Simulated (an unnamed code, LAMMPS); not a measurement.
## Amorphous polyfuran (as short chains C26O6H18) at 500 K (150 atoms): a reference run and its variants

Density of this cell: 1.17 g/cm³. The cell holds 150 atoms: 78 C, 18 O and 54 H. Cell: a = 12.200 Å, b = 12.200 Å, c = 12.200 Å, α = 90.0°, β = 90.0°, γ = 90.0°. 3 polyfuran chains of 6 units with methyl end groups placed at random, at 1.17 g/cm³; overlaps pushed apart, then 20 ps at 800 K with MMFF94 bonds, angles, torsions, charges and radii (Halgren, J. Comput. Chem. 17, 490 (1996)) in harmonic and 12-6 forms. Snapshot after 30 ps at 500 K and fixed volume.

Geometry: as in the input.

Reference run: Kohn-Sham DFT, PBE+D3(BJ), PAW (set soft_2), plane waves (unnamed code), cutoff 420 eV, Γ point, fixed occupations.

| Item | Value |
| --- | --- |
| r.m.s. force component | 1.299 eV/Å |
| pressure | 2.065 GPa |
| gap (highest filled to lowest empty level) | 1.62 eV |
| SCF cycles | 11 |
| time | 27 s on 4 threads of Arm Neoverse V2, shared host |

**Question.** The same geometry is run again with each of these changes. How far do the results move, and how long does each run take?
- charge -1 (smearing 0.025 eV, spin polarised)
- k-mesh 2×2×2
- cutoff 350 eV
- functional r2SCAN+D3(BJ) (500 eV)
- support functions medium
- own harder PAW set (930 eV)
- repeat of the reference

Differences are against the plane-wave reference (Kohn-Sham DFT, PBE+D3(BJ), PAW (set soft_2), plane waves), whose r.m.s. force component is 1.30 eV/Å. Energies are set beside the reference only for runs with its functional, potentials and electron count. The program adds a Pulay correction for the finite basis to its stress, so pressure follows the cutoff otherwise than in a code without one. Times are for 4 threads of Arm Neoverse V2, shared host. The reference's time includes ELF and grids, which some other runs skip.

| run | Δ force, r.m.s. (meV/Å) | share of r.m.s. force (%) | Δ energy (meV/atom) | Δ pressure (GPa) | Δ gap (eV) | cycles | time | host memory (GiB) |
| --- | --- | --- | --- | --- | --- | --- | --- | --- |
| reference | - | - | - | - | - | 11 | 27 s | 2.3 |
| charge -1 (smearing 0.025 eV, spin polarised) | 93.9 | 7.23 | - | - | - | 32 | 1.8 min | 3.8 |
| k-mesh 2×2×2 | 11.9 | 0.920 | -0.119 | -4.0e-4 | -0.0682 | 11 | 4.2 min | 5.7 |
| cutoff 350 eV | 22.8 | 1.75 | 27.2 | 0.188 | 6.0e-4 | 11 | 20 s | 1.7 |
| functional r2SCAN+D3(BJ) (500 eV) | 138 | 10.7 | - | -1.99 | 0.0875 | 11 | 62 s | 4.6 |
| support functions medium | 4.25 | 0.327 | -4.03 | -0.0204 | -1.0e-4 | 15 | 2.9 min | 4.0 |
| own harder PAW set (930 eV) | 15.4 | 1.18 | - | 0.0341 | -0.0012 | 13 | 2.2 min | 6.7 |
| repeat of the reference | 0 | 0 | 0 | 0 | 0 | 11 | 25 s | 2.3 |

Among the changes of functional, dispersion, potentials or spin set against this reference, functional r2SCAN+D3(BJ) (500 eV) moves the forces most, by 138 meV/Å r.m.s. (11 %). Among numerical settings the force difference runs from 4.3 meV/Å (support functions medium) to 23 meV/Å (cutoff 350 eV). At 150 atoms the run with support functions medium takes roughly 6.5 times the time of plane waves (whose run also made extra analyses, so the like-for-like ratio is larger), in 15 SCF cycles against 11. In energy the support functions at preset levels lie below plane waves at 420 eV. Their grid holds more waves than that cutoff, so part of the difference is likely the reference's own basis error. 

[Hosts, paths, dates, database ids (printed as entryN), source tags and the programs' standing remarks are cut or masked in the printed files.]

[The MMFF94 radii named for the starting cell were scaled by 0.96; in molecules described by MMFF94, hydrogen bound to N, O or S took a small fixed 12-6 site in their place.]
